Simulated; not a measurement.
# Sr_Zn in ZnS (F-43m), charge 0, part 2 of 2

How does the lattice of ZnS (F-43m) respond to Sr_Zn at charge 0, and which states lie at the filling edge? The model is a cell of 54 host atoms with 1 Zn taken out and 1 Sr put in.

Plane-wave PAW DFT, r2SCAN; relaxation and single points of a defect supercell.

So far: Set-up; Relaxing the atoms, r2SCAN.

### 3. Levels and charges at this geometry

Level of this step: plane-wave PAW DFT, r2SCAN; single point of a neutral defect supercell on the structure relaxed with r2SCAN; PAW set soft_1.

The relaxed structure is kept and the sampling changed to a 2×2×2 shifted mesh. This run also reports how far each state near the gap is spread.

The sampling is now a 2×2×2 shifted mesh.

Contents of q0.point/input.yaml:

```yaml
crystal:
  checkpoint: "../q0.relax.run"
  host: checkpoint
basis:
  ecutwfc: 500
  xc_grid: 2
hamiltonian:
  xc: r2scan
  pseudopotentials: { kind: paw, paw: { folder: soft_1 } }
kpoints:
  mp_grid: { grid: [2, 2, 2], shift: [0.5, 0.5, 0.5] }
scf:
  occupations: { method: fermi_dirac, width: 0.01 }
  max_iter: 80
output:
  forces: true
  eigenvalues: true
  charged_corrections:
    epsilon: 6.09
    static_epsilon: 9.21
    defect_position: [0.666667, 0.333333, 0.666667]
  eigenstates: { localisation: true }
  populations: true
  band_densities: [{ bands: [v1, v1] }, { bands: [c1, c1] }]
  write_density: true
  write_potential: true
  volumetric_format: npy
  elf: true
checkpoint:
  read: "../q0.relax.run"
  write: "../q0.point.run"
  compress: false
  write_wavefunctions: false
  write_every: 100000
```

Command:

```
$ dft run input.yaml --threads 4 --pin off --max-ram 15073MiB --backend cpu --events-out ev --progress --plain --runs-dir out
```

Numbers of over 12 decimals in the logs are rounded to 6 here.

Log:

```text
[...]
crystal.checkpoint: the structure is that of <dir>, a `relax` run, at its step 10: its result, under r2scan at a charge of 0 e; 54 atoms read, 0 with a starting moment; crystal.structure_sha256 for this input is
[...]
Crystal: 54 atoms, lattice volume = 1057.178 Å³
Basis set: ecut = 500 eV, 26813 PW (Γ), exchange–correlation on 180×180×180 points (8 copies of the dense FFT grid, shifted against one another)
Bands: 296, of which v1, the nominal top of the filled ones, is band 242 counted from 1 (241 counted from 0)
Symmetry: 1 space group operations
[...]
k-points: 4 of 8 (time reversal used)
[...]
Stability of the state it starts from, as read at its close in the unpolarized treatment: not read negative (Ritz values of 1 − χ₀K, real part plus size of imaginary part, from 1.0 to 1.3, by its mixing steps under no symmetry)
[...]
SCF iter   8: F=-114533.474727 eV  HF=-114533.474727 eV  |F-HF|=5.71e-8  |Δ(HF+E_count)|=   4.60e-8  Δρ=3.36e-6  dr2=6.43e-8  dr2_τ=8.81e-10  ethr=2.07e-11  ⟨swp⟩=21.0  Hψ=13582  notcnv=0
SCF 1 converged in 8 iterations: F = -114533.474727 eV  dr2 = 6.43e-8
[...]
SCF converged after 8 iterations
Free energy (F): -114533.474727 eV
[...]
Internal energy: -114533.474727 eV  (E = F + TS)
E sigma→0 (E₀):  -114533.474727 eV
Fermi energy:    7.330541 eV
[...]
--- Forces (eV/Å), atoms counted from 1 ---
  atom   1  Zn     0.02425131     0.01885569     0.02573058
  atom   2  S     -0.02571429     0.01937144    -0.03403036
  [... 6 atoms left out ...]
  atom   9  Zn     0.02172037     0.00214361     0.03221533
  [... 12 atoms left out ...]
  atom  22  S      0.02731326     0.03093494     0.02852163
  [... 1 atom left out ...]
  atom  24  S     -0.00468173    -0.00432618     0.01848600
  [... 3 atoms left out ...]
  atom  28  S     -0.00280401     0.01762480    -0.00256834
  atom  29  Zn     0.03964455     0.01854413     0.02294946
  [... 10 atoms left out ...]
  atom  40  S      0.01543699    -0.00134151    -0.01058424
  atom  41  Zn     0.02122924     0.03763008     0.02138260
  [... 3 atoms left out ...]
  atom  45  Zn     0.01936132     0.02267922     0.03692052
  [... 1 atom left out ...]
  atom  47  Sr    -0.07236583    -0.07353861    -0.07374188
  [... 3 atoms left out ...]
  atom  51  Zn     0.00106476     0.02427431     0.03255061
  [... 3 atoms left out ...]
  max |Σ_I F_I| component: 8.27e-4 eV/Å
--- Band table (eV) ---
[...]
[... further k-points left out ...]
--- Löwdin populations: 54 sites ---
  site symbol       q [e]
     0     Zn     10.6756
     1      S      7.1311
  [... 6 atoms left out ...]
     8     Zn     10.6683
  [... 12 atoms left out ...]
    21      S      7.1985
  [... 1 atom left out ...]
    23      S      7.2108
  [... 3 atoms left out ...]
    27      S      7.2109
    28     Zn     10.6687
  [... 10 atoms left out ...]
    39      S      7.2112
    40     Zn     10.6689
  [... 3 atoms left out ...]
    44     Zn     10.6688
  [... 1 atom left out ...]
    46     Sr      8.4054
  [... 3 atoms left out ...]
    50     Zn     10.6683
  [... 3 atoms left out ...]
  spilling = 0.010857 (of n_electrons = 484.000000)
--- Band densities, each state counted as filled ---
  window                                       electrons  max residual (eV)  cut levels
  bands: [v1, v1]                               2.000000             2.8e-9           0
  bands: [c1, c1]                               2.000000             2.4e-4           0
```

Elapsed: 3.6 min, on 4 threads of Arm Neoverse V1, shared host; peak memory 7.1 GiB; 13 min of CPU time.

Under r2SCAN at a 2×2×2 shifted mesh the largest force component on this structure is 0.07 eV/Å.

From eigenstates.tsv, first k-point; energies on the run's zero. The participation number counts the atoms that a state is spread over, of 54; bands count from 0.

```
spin  band  energy (eV)  occupation  participation  largest share on  share
both   236        5.183        2.00           31.2               S40   0.08
both   237        5.332        2.00           15.0               S22   0.20
both   238        5.416        2.00           24.1               S24   0.11
both   239        5.419        2.00           23.9               S40   0.14
both   240        5.740        2.00           30.1               S24   0.08
both   241        5.742        2.00           29.7               S40   0.10
both   242        8.913        0.00           51.4               Zn1   0.03
both   243        9.613        0.00           42.5               Zn1   0.03
both   244        9.765        0.00           39.5              Zn21   0.06
both   245        9.894        0.00           47.9               Zn5   0.03
both   246        9.894        0.00           47.8               Zn9   0.03
```

Under r2SCAN at the first k-point of a 2×2×2 shifted mesh, the highest filled state is spread over 30 of 54 atoms, and the lowest empty one, 3.17 eV above it, is spread over 51 of 54 atoms.

Valence electrons by atom (Löwdin), nearest atoms first, with the excess over far atoms of the same element, which can also hold differences between inequivalent host sites (the log counts sites from 0):

```
atom  distance from the centre (Å)  electrons  excess
Sr47                          0.20      8.405       -
 S22                          2.54      7.199   0.066
 S28                          2.75      7.211   0.078
 S24                          2.75      7.211   0.078
 S40                          2.76      7.211   0.078
Zn45                          3.83     10.669  -0.006
Zn41                          3.83     10.669  -0.006
Zn29                          3.83     10.669  -0.006
```

Smooth density of the highest filled band in the ac plane at fractional y = 0.333, through the centre, with atoms of Zn and Sr within 0.45 Å of it.

Ten steps, logarithmic in the rise over the least value, from '0' (0.000 Å⁻³) to '9' (0.053 Å⁻³), each cell a mean:
```
54112321027841355420266312332002
11012442102431346654223213443100
00002343210111246777531012344310
10000133321000124677652000233332
10000012221000012456653100012222
00000001110000001234332100000110
30011001233100011356621012210234
97323310257620122246633134542158
77535542015641233222246535666314
12235664211211244321146645788630
21024666432100134431123334688752
43102355543210012332211112467654
44210123333210000122211000134444
32100000111100000001000000001112
20011100244200111012320000001344
96234431268741233212575201101369
98546764126752345421266312321126
34346776310221356541001113443100
01235676543100235653100012344210
00012356765310023555420001223221
00000134665410001344431000001111
00000012344310110022221000000000
10000002366201332113562000000112
52001101379832454313797301110135
```
Columns run along a (11.4 Å), rows up along c (11.4 Å). Atoms in or near the plane, at fractional coordinates: Zn at (0.00, 0.00), Zn at (0.01, 0.33), Zn at (0.01, 0.67), Zn at (0.33, 0.01), Zn at (0.33, 0.33), Zn at (0.33, 0.67), Zn at (0.67, 0.01), Zn at (0.67, 0.33), Sr at (0.67, 0.67).

Smooth density of the lowest empty band in the ac plane at fractional y = 0.333, through the centre, with atoms of Zn and Sr within 0.45 Å of it.

Ten steps, logarithmic in the rise over the least value, from '0' (0.03 × 1e-2 Å⁻³) to '9' (1.43 × 1e-2 Å⁻³), each cell a mean:
```
87543554357866556644577654554356
66532676346677644544566764467534
45543677546788753343567876357763
44443466535788775434467887644665
54444333235778876555567888775345
55554433446778877667876788887655
65554434456677777666786677888766
96554322159867666666756776677768
87433221027855544445786886555555
44321233212344434332566676433344
55443344433445556643356665433455
65554443233455566653456777653356
66555443224455556653467777776556
66555555445555555554567788887766
65554455445565555544567777788766
96444444458855544433797677677768
97432333336755433321477555445556
43320244323445422331012442255423
44432134433455433443113433467764
44544222333445544432233443357765
45554431013445554421234444333344
55555543333455555433345554444444
66655544356455555543565655445656
96654444469866666554798555444668
```
Columns run along a (11.4 Å), rows up along c (11.4 Å). Atoms in or near the plane, at fractional coordinates: Zn at (0.00, 0.00), Zn at (0.01, 0.33), Zn at (0.01, 0.67), Zn at (0.33, 0.01), Zn at (0.33, 0.33), Zn at (0.33, 0.67), Zn at (0.67, 0.01), Zn at (0.67, 0.33), Sr at (0.67, 0.67).

ELF in the ac plane at fractional y = 0.333, through the centre, with atoms of Zn and Sr within 0.45 Å of it. It is the smooth field of the valence electrons, not physical close to the nuclei.

Ten even steps from '_' (0.00) to '@' (0.85), each cell a mean:
```
____..::**%%%%**--..______..++%%%%%%**--..______::++%%%%##==..__
......::##@@@@@@%%==........==%%@@@@@@##--......::++@@@@@@@@**::
--....::**@@@@@@@@%%++::....--**@@@@@@@@##--::..::++%%@@@@@@@@**
++::....--##@@@@@@@@##==......--**######++--......--**%%@@@@@@%%
==::______--++######**==..______......::::..________::++##%%####
::..________..::::::::::..________..==##%%##++::______..::::::::
__................____..........__..##@@%%##@@%%==____........__
____..::==++==::..______....--====..--%%%%::--%%%%::..--::::..__
______::++%%%%##--..______..--##%%##----%%%%**%%%%--::****==::__
......::**@@@@@@%%++::......==%%@@@@@@++--**@@@@%%--::%%@@%%**--
==::..::++@@@@@@@@@@**::....==%%@@@@@@@@**::::==--..::%%@@@@%%##
##==....--**@@@@@@@@%%==....::**%%@@@@@@%%**..______::##@@@@@@%%
##++::____::++######**==..____::++########++--..____..--++######
----..______..::::::::::..______..::::::::::::..______..::::::--
..................____..................____..................__
____..::==++==::..________..--++++==::..______..::--++==--..____
____..::**%%%%##--..______..--%%%%%%**::________..++%%%%##==..__
..__..::**@@@@@@%%++::......--%%@@@@@@##--......::++@@@@@@@@**::
::....::**@@@@@@@@%%++::....--##@@@@@@@@%%==::..::==%%@@@@@@@@**
++::....--##%%@@@@@@##==..__..==##@@@@@@%%**--....::**%%@@@@@@%%
++::______--++**####**--..____..--++**##**++--..____::++########
::..________..::::::::::..______....::::..::....______..::::::::
..................____......------::....____................____
____..::==++==::..______..::++####++::..______....--++==--..____
```
Columns run along a (11.4 Å), rows up along c (11.4 Å). Atoms in or near the plane, at fractional coordinates: Zn at (0.00, 0.00), Zn at (0.01, 0.33), Zn at (0.01, 0.67), Zn at (0.33, 0.01), Zn at (0.33, 0.33), Zn at (0.33, 0.67), Zn at (0.67, 0.01), Zn at (0.67, 0.33), Sr at (0.67, 0.67).

From the caveats of place-levels on the r2SCAN run of this state at a 2×2×2 shifted mesh, each cut to its opening words:

- charge 0: its alignment with the host at atomic sites is doubtful: the mean over the far sites moves by +0.1462 eV from their farther parts to their nearer, more than [...]

### 4. What came out

| Quantity | Value |
| --- | --- |
| charge | 0 |
| total moment | none, the run has no spin polarisation |
| energy gained in the first finished relaxation of this state as set up | 4.38 eV, from the randomly displaced start |
| largest displacement from the ideal sites | 0.43 Å |
| neighbours of Sr47 | S 2.70, S 2.70, S 2.70, S 2.74, Zn 3.73, Zn 3.73, Zn 3.74 Å |
| move of Sr47 off its site | 0.20 Å |
| highest filled state at the first k-point | spread over 30 of 54 atoms |
| lowest empty state at the first k-point | 3.17 eV above it, spread over 51 of 54 atoms |

At charge 0 the cell relaxes by 4.38 eV from its start (a figure that depends in part on that start) in its first finished relaxation; after the last one (r2SCAN) atoms stand up to 0.43 Å from the ideal sites; at the first k-point the highest filled state is spread over 30 of 54 atoms and the lowest empty one lies 3.17 eV above it. place-levels (r2SCAN) holds charge 0 at 0 μB, and puts (+1/0) at -0.16 eV (with band filling) and (0/−1) at 2.73 eV (with band filling) above the valence top, with a gap of 2.70 eV. The energy fell by 4.377 eV from the randomly displaced start; against the sites as typed, S40 ends farthest off, by 0.43 Å, once the mean shift is taken out. Keep in mind: r2SCAN makes the gap too small and tends to spread out bound carriers.

[Logs are printed without paths, hosts, clocks, repeated set-up lines and the standing remarks that a program may print on its own settings, such as how far it seeks lower states.]

[Hosts, paths, dates, database ids (printed as entryN), source tags and the programs' standing remarks are cut or masked in the printed files.]

[A defect's name tells the site on which it was built; relaxed atoms can leave that site.]

[For some hosts the program warned that the k-mesh of the response run may be too coarse for force constants and the static dielectric constant; such warnings are not shown here.]
